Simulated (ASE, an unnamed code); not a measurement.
# Molecular dynamics of ZnTeH4N2 (P2_1) (96 atoms)

How do the atoms of ZnTeH4N2 (P2_1) (96 atoms) move, and what local order do they keep?

Main program and level: unnamed code; Kohn-Sham DFT, LDA, PAW (set soft_2), plane waves.

Report form: the programs' logs are mostly left out.

## (1) Set-up

The cell holds 96 atoms: 12 Zn, 12 Te, 48 H and 24 N. Its edges and angles: a = 12.667 Å, b = 13.811 Å, c = 7.303 Å, α = 90.0°, β = 98.9°, γ = 90.0°. It derives from ZnTeH4N2 (P2_1), repeated 3×2×1. ZnTeH4N2, space group P2_1, structure from the Crystallography Open Database, 3 x 2 x 1 conventional cells; positions as listed; bonds to H set to neutron lengths (C-H 1.089, N-H 1.015, O-H 0.983, B-H 1.19 Å) where the listed ones are shorter.

Before any run, some limits are plain. Spin–orbit coupling is left out, which matters for the levels of the heavy elements.

## (2) Single point at the start

The forces at the start show how far the geometry lies from a minimum of this functional.

input.yaml

```yaml
crystal:
  lattice:
    - [12.6666, 0.0, 0.0]
    - [0.0, 13.8114, 0.0]
    - [-1.13339, 0.0, 7.21462]
  atoms:
    - { symbol: Zn, position: [0.2556, 0.47775, 0.5505] }
    - { symbol: Zn, position: [0.07773, 0.22775, 0.4495] }
    - { symbol: Te, position: [0.26102, 0.1642, 0.62736] }
    - { symbol: Te, position: [0.07232, 0.4142, 0.37264] }
    - { symbol: H, position: [0.2707, 0.34491, 0.80555] }
    - { symbol: H, position: [0.06264, 0.09491, 0.19445] }
    - { symbol: H, position: [0.01895, 0.43309, 0.88022] }
    - { symbol: H, position: [0.31438, 0.18309, 0.11978] }
    - { symbol: H, position: [0.20057, 0.02509, 0.91762] }
    - { symbol: H, position: [0.13276, 0.27509, 0.08238] }
    - { symbol: H, position: [0.25107, 0.44075, 0.0581] }
    - { symbol: H, position: [0.08227, 0.19075, 0.9419] }
    - { symbol: "N", position: [0.277, 0.418, 0.8168] }
    - { symbol: "N", position: [0.05633, 0.168, 0.1832] }
    - { symbol: "N", position: [0.202, 0.452, 0.9323] }
    - { symbol: "N", position: [0.13133, 0.202, 0.0677] }
    - { symbol: Zn, position: [0.2556, 0.97775, 0.5505] }
    - { symbol: Zn, position: [0.07773, 0.72775, 0.4495] }
    - { symbol: Te, position: [0.26102, 0.6642, 0.62736] }
    - { symbol: Te, position: [0.07232, 0.9142, 0.37264] }
    - { symbol: H, position: [0.2707, 0.84491, 0.80555] }
    - { symbol: H, position: [0.06264, 0.59491, 0.19445] }
    - { symbol: H, position: [0.01895, 0.93309, 0.88022] }
    - { symbol: H, position: [0.31438, 0.68309, 0.11978] }
    - { symbol: H, position: [0.20057, 0.52509, 0.91762] }
    - { symbol: H, position: [0.13276, 0.77509, 0.08238] }
    - { symbol: H, position: [0.25107, 0.94075, 0.0581] }
    - { symbol: H, position: [0.08227, 0.69075, 0.9419] }
    - { symbol: "N", position: [0.277, 0.918, 0.8168] }
    - { symbol: "N", position: [0.05633, 0.668, 0.1832] }
    - { symbol: "N", position: [0.202, 0.952, 0.9323] }
    - { symbol: "N", position: [0.13133, 0.702, 0.0677] }
    - { symbol: Zn, position: [0.58893, 0.47775, 0.5505] }
    - { symbol: Zn, position: [0.41107, 0.22775, 0.4495] }
    - { symbol: Te, position: [0.59435, 0.1642, 0.62736] }
    - { symbol: Te, position: [0.40565, 0.4142, 0.37264] }
    - { symbol: H, position: [0.60403, 0.34491, 0.80555] }
    - { symbol: H, position: [0.39597, 0.09491, 0.19445] }
    - { symbol: H, position: [0.35228, 0.43309, 0.88022] }
    - { symbol: H, position: [0.64772, 0.18309, 0.11978] }
    - { symbol: H, position: [0.5339, 0.02509, 0.91762] }
    - { symbol: H, position: [0.4661, 0.27509, 0.08238] }
    - { symbol: H, position: [0.5844, 0.44075, 0.0581] }
    - { symbol: H, position: [0.4156, 0.19075, 0.9419] }
    - { symbol: "N", position: [0.61033, 0.418, 0.8168] }
    - { symbol: "N", position: [0.38967, 0.168, 0.1832] }
    - { symbol: "N", position: [0.53533, 0.452, 0.9323] }
    - { symbol: "N", position: [0.46467, 0.202, 0.0677] }
    - { symbol: Zn, position: [0.58893, 0.97775, 0.5505] }
    - { symbol: Zn, position: [0.41107, 0.72775, 0.4495] }
    - { symbol: Te, position: [0.59435, 0.6642, 0.62736] }
    - { symbol: Te, position: [0.40565, 0.9142, 0.37264] }
    - { symbol: H, position: [0.60403, 0.84491, 0.80555] }
    - { symbol: H, position: [0.39597, 0.59491, 0.19445] }
    - { symbol: H, position: [0.35228, 0.93309, 0.88022] }
    - { symbol: H, position: [0.64772, 0.68309, 0.11978] }
    - { symbol: H, position: [0.5339, 0.52509, 0.91762] }
    - { symbol: H, position: [0.4661, 0.77509, 0.08238] }
    - { symbol: H, position: [0.5844, 0.94075, 0.0581] }
    - { symbol: H, position: [0.4156, 0.69075, 0.9419] }
    - { symbol: "N", position: [0.61033, 0.918, 0.8168] }
    - { symbol: "N", position: [0.38967, 0.668, 0.1832] }
    - { symbol: "N", position: [0.53533, 0.952, 0.9323] }
    - { symbol: "N", position: [0.46467, 0.702, 0.0677] }
    - { symbol: Zn, position: [0.92227, 0.47775, 0.5505] }
    - { symbol: Zn, position: [0.7444, 0.22775, 0.4495] }
    - { symbol: Te, position: [0.92768, 0.1642, 0.62736] }
    - { symbol: Te, position: [0.73898, 0.4142, 0.37264] }
    - { symbol: H, position: [0.93736, 0.34491, 0.80555] }
    - { symbol: H, position: [0.7293, 0.09491, 0.19445] }
    - { symbol: H, position: [0.68562, 0.43309, 0.88022] }
    - { symbol: H, position: [0.98105, 0.18309, 0.11978] }
    - { symbol: H, position: [0.86724, 0.02509, 0.91762] }
    - { symbol: H, position: [0.79943, 0.27509, 0.08238] }
    - { symbol: H, position: [0.91773, 0.44075, 0.0581] }
    - { symbol: H, position: [0.74893, 0.19075, 0.9419] }
    - { symbol: "N", position: [0.94367, 0.418, 0.8168] }
    - { symbol: "N", position: [0.723, 0.168, 0.1832] }
    [... 12 atom lines left out ...]
    - { symbol: H, position: [0.91773, 0.94075, 0.0581] }
    - { symbol: H, position: [0.74893, 0.69075, 0.9419] }
    - { symbol: "N", position: [0.94367, 0.918, 0.8168] }
    - { symbol: "N", position: [0.723, 0.668, 0.1832] }
    - { symbol: "N", position: [0.86867, 0.952, 0.9323] }
    - { symbol: "N", position: [0.798, 0.702, 0.0677] }
kpoints:
  mp_grid: { grid: [1, 1, 1] }
hamiltonian:
  xc: lda
scf:
  occupations: { method: fermi_dirac, width: 0.025 }
output:
  forces: true
```

Started as:

```
$ dft run input.yaml --threads 4 --pin off --max-ram 15872MiB --backend cpu --events-out ev --progress --plain --runs-dir out
```

Elapsed: 13 s, on 4 threads of Arm Neoverse V1, shared host; peak memory 1.4 GiB.

The program notes that positions were snapped to a detected symmetry.

The run gave:

```yaml
free_energy: -130620.4382 eV
free_energy_per_atom: -1360.6296 eV/atom
scf_cycles: 10
r_m_s_force_component: 0.6501 eV/Å
longest_force: 1.752 eV/Å
fermi_energy: 5.213 eV
```

The r.m.s. force component of 0.65 eV/Å sets the starting point.

Neighbours are counted within 1.27 Å (H-N), 1.60 Å (N-N), 2.48 Å (N-Zn), 3.04 Å (Te-Zn).

Length of the force by element and coordination:

```tsv
element	coordination	atoms	mean length of the force (eV/Å)	spread	least	most
H	all	48	1.02	0.151	0.831	1.20
N	all	24	1.71	0.0461	1.66	1.75
N	3	12	1.66	0	1.66	1.66
N	4	12	1.75	0	1.75	1.75
Te	all	12	0.126	0	0.126	0.126
Zn	all	12	0.210	0	0.210	0.210
```

## (3) Dynamics started at 300 K

A Nosé–Hoover thermostat steers the temperature while disturbing the dynamics little. The time step is 0.5 fs, short enough for the stretching of bonds to hydrogen.

Edit input.yaml of step 2 so:

```diff
@@ -15 +15,8 @@
   forces: true
+md:
+  timestep: 0.5
+  n_steps: 144
+  ensemble: nvt_nose_hoover
+  temperature: 300
+  initial_velocities: maxwell_boltzmann
+  seed: 8754
```

Run time: 17 min. Hardware: 4 threads; peak memory 1.5 GiB.

The program notes that it switched symmetry off.

The trajectory, sampled:

```tsv
time (fs)	T (K)	potential (meV/atom)	conserved (meV/atom)
0.0	300	0.0	0.00
5.0	339	-5.0	0.03
9.5	338	-4.9	0.01
14.5	256	5.6	0.03
19.0	297	0.3	0.01
24.0	284	2.0	0.00
29.0	262	4.8	0.01
33.5	269	4.0	0.03
38.5	236	8.2	0.06
43.0	236	8.3	0.05
48.0	234	8.7	0.07
53.0	230	9.4	0.05
57.5	218	11.0	0.04
62.5	264	5.3	0.01
67.0	255	6.7	0.01
72.0	240	8.8	0.01
```

Mean square displacement from the first frame to the last: Zn 0.028 Å², Te 0.020 Å², H 0.14 Å², N 0.073 Å².

Mean square displacement against time lag:

```tsv
time lag (fs)	H (Å²)	N (Å²)	Te (Å²)	Zn (Å²)
0.5	1.7e-4	1.2e-5	1.9e-6	2.6e-6
1.5	0.00149	1.1e-4	1.7e-5	2.4e-5
3.0	0.00554	4.3e-4	6.6e-5	9.3e-5
6.0	0.0170	0.00159	2.5e-4	3.6e-4
7.5	0.0228	0.00236	3.8e-4	5.5e-4
9.0	0.0285	0.00324	5.4e-4	7.7e-4
10.5	0.0342	0.00418	7.3e-4	0.00103
12.0	0.0398	0.00515	9.4e-4	0.00132
15.0	0.0482	0.00712	0.00143	0.00199
16.5	0.0497	0.00809	0.00169	0.00236
18.0	0.0494	0.00904	0.00198	0.00276
19.5	0.0483	0.0100	0.00229	0.00318
21.0	0.0475	0.0110	0.00262	0.00362
24.0	0.0485	0.0131	0.00334	0.00460
25.5	0.0498	0.0143	0.00373	0.00511
27.0	0.0509	0.0155	0.00415	0.00566
28.5	0.0520	0.0168	0.00458	0.00622
30.0	0.0537	0.0182	0.00504	0.00681
33.0	0.0602	0.0214	0.00602	0.00805
34.5	0.0646	0.0231	0.00654	0.00869
36.0	0.0687	0.0249	0.00706	0.00935
```

The drift taken off is the plain mean over atoms, not the centre of mass, so with hydrogen in the cell the heavy atoms' values at short lags are too large.

Over the second half of 72 fs the temperature averages 243 K with swings of 13 K r.m.s. The conserved energy stays within 0.10 meV/atom, peak to peak. From first frame to last H has the largest mean square displacement, 0.14 Å² at the end; the farthest move is 0.64 Å. The mean temperature of 243 K lies well off the 300 K of the input, so the thermostat hasn't yet brought the run to equilibrium. The run spans 0.07 ps, too short for its means to be equilibrium values.

## (4) Distances and neighbours late in the run

The g(r) is a mean over the second half.

Density 3.55 g/cm³, 13.15 Å³ an atom.

Mean of 14 frames. Pair distribution functions g(r), in bins of 0.2 Å:

```tsv
r (Å)	total	H-H	H-N	H-Te	H-Zn	N-N	N-Te
0.90	0.30	0.00	1.21	0.00	0.00	0.00	0.00
1.10	4.53	0.00	18.12	0.00	0.00	0.00	0.00
1.30	0.18	0.00	0.00	0.00	0.00	2.85	0.00
1.50	0.52	0.27	0.00	0.00	0.00	7.26	0.00
1.70	0.86	3.44	0.00	0.00	0.00	0.00	0.00
1.90	0.56	0.04	1.77	0.00	0.00	0.00	0.00
2.10	1.15	0.32	3.41	0.00	0.00	0.00	0.00
2.30	0.41	0.94	0.58	0.00	0.21	0.00	0.00
2.50	1.05	1.84	0.24	0.33	2.26	0.00	0.00
2.70	1.15	1.47	0.18	1.73	1.44	0.00	0.00
2.90	0.90	1.80	0.16	1.50	0.59	0.00	0.00
3.10	0.56	1.27	0.55	0.46	0.07	0.19	0.00
3.30	0.66	1.09	0.89	0.49	0.26	1.06	0.00
3.50	0.98	0.91	1.48	0.93	1.18	0.88	1.00
3.70	1.19	0.66	1.27	1.56	1.31	0.64	4.99
3.90	1.24	0.77	1.50	1.44	1.06	1.32	3.73
4.10	1.45	1.23	1.42	1.56	0.78	2.20	1.64
4.30	1.35	1.02	1.36	1.39	0.91	1.77	1.28
4.50	1.02	0.79	0.86	1.33	0.71	1.41	0.53
4.70	0.75	0.63	0.57	1.01	0.80	1.25	0.58
4.90	0.73	0.60	0.39	0.96	1.33	0.58	0.82
5.10	0.94	0.85	0.50	1.40	1.90	0.72	0.84
5.30	1.06	0.90	0.83	1.14	2.11	0.55	0.86
5.50	1.02	0.88	0.93	1.05	1.31	0.52	1.60
5.70	0.94	0.95	0.88	1.08	0.97	0.31	1.52
5.90	0.86	0.95	0.88	0.47	1.39	0.64	0.64
6.10	0.84	0.77	0.76	0.70	1.47	0.63	0.08
6.30	0.90	0.78	0.80	0.95	1.19	0.93	0.54
```

## (5) Single point at the last frame

The last frame is solved again with fuller output, to read the electronic structure of a thermally displaced geometry.

input.yaml

```yaml
crystal:
  lattice:
    - [12.6666, 0.0, 0.0]
    - [0.0, 13.8114, 0.0]
    - [-1.13339, 0.0, 7.21462]
  atoms:
    - { symbol: Zn, position: [0.24463, 0.4809, 0.55003] }
    - { symbol: Zn, position: [0.06546, 0.21127, 0.42208] }
    - { symbol: Te, position: [0.25788, 0.16805, 0.62922] }
    - { symbol: Te, position: [0.06737, 0.41345, 0.35808] }
    [... 86 atom lines left out ...]
    - { symbol: H, position: [0.93603, 0.945, 0.07468] }
    - { symbol: H, position: [0.75391, 0.6877, 0.935] }
    - { symbol: "N", position: [0.96925, 0.90699, 0.8173] }
    - { symbol: "N", position: [0.72256, 0.66037, 0.20322] }
    - { symbol: "N", position: [0.89762, 0.94917, 0.93841] }
    - { symbol: "N", position: [0.79385, 0.6942, 0.06871] }
kpoints:
  mp_grid: { grid: [1, 1, 2] }
hamiltonian:
  xc: lda
scf:
  occupations: { method: fermi_dirac, width: 0.025 }
output:
  forces: true
  stress: true
  populations: intrinsic
  dos:
    method: { smearing: { sigma: 0.1 } }
    de: 0.1
    projected: { site_lists: { H: [H], "N": ["N"], Te: [Te], Zn: [Zn] } }
  eigenvalues: true
  write_density: true
  write_potential: true
  volumetric_format: npy
```

It took 51 s on 4 threads; peak memory 3.9 GiB; 3.3 min of CPU time.

Read from the output:

- free energy: -130620.0225 eV
- free energy per atom: -1360.6252 eV/atom
- SCF cycles: 10
- pressure: -2.751 GPa
- r.m.s. force component: 0.7331 eV/Å
- longest force: 3.712 eV/Å
- Fermi energy: 5.207 eV
- gap (highest filled to lowest empty level): 1.98 eV

Length of the force by element:

```tsv
element	coordination	atoms	mean length of the force (eV/Å)	spread	least	most
H	all	48	0.794	0.466	0.183	2.69
N	all	24	1.98	0.615	0.732	3.71
Te	all	12	0.623	0.292	0.194	1.26
Zn	all	12	0.576	0.312	0.208	1.39
```

Intrinsic-atomic-orbital charges by element:

```tsv
element	coordination	atoms	mean charge (e)	spread	least	most
H	all	48	0.283	0.0124	0.257	0.314
N	all	24	-0.588	0.03	-0.631	-0.542
Te	all	12	-1.13	0.0226	-1.17	-1.10
Zn	all	12	1.17	0.0116	1.15	1.19
```

States in the cell by windows of 1 eV, zero at the Fermi level; the larger projections on atomic orbitals stand beside the total:

```tsv
from (eV)	to (eV)	total	Zn d	N p	Te p	H s	Zn s
-10	-9	50.3	2.8	34.7	0.4	10.6	0.3
-9	-8	17.5	1.8	12.4	0.1	2.8	0.1
-8	-7	119.9	109.3	5.2	1.8	2.2	0.4
-7	-6	1.5	0.1	0.4	0.4	0.1	0.5
-6	-5	22.0	1.8	8.2	4.6	1.4	4.6
-5	-4	12.1	0.4	6.6	2.9	0.8	0.4
-4	-3	38.4	1.3	18.6	12.8	1.4	1.0
-3	-2	28.4	0.8	2.7	22.7	0.4	0.4
-2	-1	16.3	0.5	1.1	13.8	0.2	0.1
-1	0	1.3	0.0	0.0	1.2	0.0	0.0
0	1	0.5	0.0	0.0	0.0	0.1	0.2
1	2	14.8	0.0	0.9	2.1	1.8	4.4
2	3	25.7	0.0	2.5	2.3	4.9	3.4
3	4	30.8	0.0	4.2	1.3	5.2	1.5
4	5	32.2	0.0	5.6	0.8	5.0	0.8
```

Between -26 and -10 eV lie 76 more states.

The stored curve holds about 384 of the 504 electrons; the rest, give or take the few that broadening carries across the Fermi level, lie in deeper levels below its range.

The levels nearest the highest filled one (over half full), pooled over k-points and spins:

```tsv
level less the highest filled one (eV)	occupation
-0.627	2
-0.607	2
-0.537	2
-0.534	2
-0.0043	2
0	2
1.98	0
2.36	0
2.40	0
2.49	0
2.53	0
2.54	0
```

Electrostatic potential energy in the bc plane at fractional x = 0.055, with atoms of Zn and Te and H and N within 0.2 Å of it. With pseudopotentials it is smooth inside the atoms' cores, unlike the true potential.

Ten even steps from '0' (-33 eV) to '9' (9 eV), each cell a mean:
```
999999999999999988999999996589999998999
999999989999999855899999996589999973589
999999999999999854899999998899999960389
999999999999999988999999999999999986799
999999999999999999999999999999999999999
999999999999999999999999999999999999999
999999999999999999999999999999999999999
999999999999999999999999999989999999999
999999987899999999999999998656899999999
999999742379998777899999985202589876678
999998400048986555689999983000388656557
899998300038875898479999984000487489965
899998410148866999569999987424787499975
899998854589865999579877877888998579955
998786688899985565589821301699999755558
984120048999998667899842000389999987789
985210028999999999999987300489999999999
998840048999999999999999755789999999999
999986678999999999999999987789999999999
999999889999999999999999998889999999999
```
Columns run along b (13.8 Å; values clipped at the 3rd and 97th percentile), rows up along c (7.3 Å). Atoms in or near the plane, at fractional coordinates: Zn at (0.21, 0.42), Te at (0.41, 0.36), H at (0.08, 0.20), N at (0.15, 0.16), Te at (0.91, 0.37), H at (0.58, 0.25), H at (0.91, 0.87), N at (0.66, 0.20).

Valence density in the bc plane at fractional x = 0.055, with atoms of Zn and Te and H and N within 0.2 Å of it. It is the smooth field of the valence electrons, not physical close to the nuclei.

Values in e/Å³, 11 rows by 16 columns, each cell a mean:
```
 0  0  0  0  0  0  0  0  0  0  0  0  0  0  0  0
 0  0  0  0  0  0  0  0  0  0  0  0  0  0  1  0
 0  0  0  0  0  0  0  0  0  0  0  0  0  0  0  0
 0  0  0  0  0  0  0  0  0  0  0  0  0  0  0  0
 0  0  0  0  0  0  0  0  0  0  0  0  0  0  0  0
 0  0  1  5  1  0  1  0  0  0  0  7  2  0  1  1
 0  0  1 13  1  1  7  3  0  0  0  5  1  1  8  3
 0  0  1  1  0  1  6  2  0  1  1  1  0  1  5  2
 0  1  3  1  0  0  1  0  0  1  3  1  0  0  0  0
 0  1  2  1  0  0  0  0  0  0  1  1  0  0  0  0
 0  0  0  0  0  0  0  0  0  0  0  1  0  0  0  0
```
Columns run along b (13.8 Å), rows up along c (7.3 Å). Atoms in or near the plane, at fractional coordinates: Zn at (0.21, 0.42), Te at (0.41, 0.36), H at (0.08, 0.20), N at (0.15, 0.16), Te at (0.91, 0.37), H at (0.58, 0.25), H at (0.91, 0.87), N at (0.66, 0.20).

Mean intrinsic-atomic-orbital charges: H +0.28, N -0.59, Te -1.13, Zn +1.17 e. The largest share in the top eV of filled states is Te p (88 % of the projected weight), and in the lowest eV of empty states Zn s (40 % of the projected weight).

Local excerpt of 13 atoms (numbers count through the whole input) about N64, which bears the longest force; x, y, z are measured from there.

```tsv
atom	x	y	z	distance (Å)	intrinsic-atomic-orbital charge (e)	Fx	Fy	Fz (eV/Å)
N64	0.00	0.00	0.00	0.00	-0.58	-1.35	-3.27	1.12
H58	0.16	0.95	0.09	0.97	0.31	0.36	2.65	-0.27
H60	-0.17	-0.33	-0.96	1.03	0.28	-0.28	0.42	0.12
N62	-1.09	-0.32	0.93	1.47	-0.61	1.22	0.83	-0.38
H54	-0.89	-1.20	1.40	2.05	0.28	0.16	-0.65	-0.11
H24	-2.06	-0.37	0.55	2.17	0.29	0.13	0.33	-0.39
H56	2.31	-0.23	0.50	2.38	0.29	0.55	0.03	0.16
H57	1.32	-2.16	-1.19	2.79	0.29	-0.31	1.70	-0.63
Zn50	-1.01	0.84	2.68	2.99	1.16	0.31	-0.46	-0.11
N94	3.29	-0.26	0.92	3.42	-0.61	0.75	1.03	-1.30
H43	1.71	-3.11	0.00	3.55	0.27	0.27	-0.75	-0.56
N47	1.34	-3.13	-0.99	3.55	-0.56	1.34	-1.68	-0.46
H55	-0.94	3.14	-1.52	3.61	0.30	-1.06	-0.01	-0.75
```

## (6) Outcome

* mean temperature, second half: 242.5 K
* temperature swing, second half: 13.21 K
* slope of the conserved energy against time, by least squares: 0.033 meV/atom/ps
* free energy per atom: -1360.6252 eV/atom
* density: 3.553 g/cm³
* pressure: -2.751 GPa
* r.m.s. force component: 0.7331 eV/Å
* gap (highest filled to lowest empty level): 1.98 eV
* wall time of the 3 DFT runs: 18 min

In words: Over the second half of 72 fs the temperature averages 243 K with swings of 13 K r.m.s. The conserved energy stays within 0.10 meV/atom, peak to peak. The mean temperature of 243 K lies well off the 300 K of the input, so the thermostat hasn't yet brought the run to equilibrium. The run spans 0.07 ps, too short for its means to be equilibrium values. The highest filled and lowest empty levels differ by 1.98 eV on the run's k-points; the mesh holds the band edges only if they fold onto it, so the gap at this level can be narrower or closed.

**Limits.** The stress is far from hydrostatic: its diagonal is -4.6, -0.9, -2.7 GPa, compression counted positive. The dynamics ran on a 1×1×1 mesh and the single point on 1×1×2, so their forces and energies differ by that too. The pressure of -2.8 GPa is that of one thermal frame at a volume set beforehand, without the kinetic term and with the strain of bonds inside molecules.

[Logs are printed without paths, hosts, clocks, repeated set-up lines and the standing remarks that a program may print on its own settings, such as how far it seeks lower states.]

[Hosts, paths, dates, database ids (printed as entryN), source tags and the programs' standing remarks are cut or masked in the printed files.]
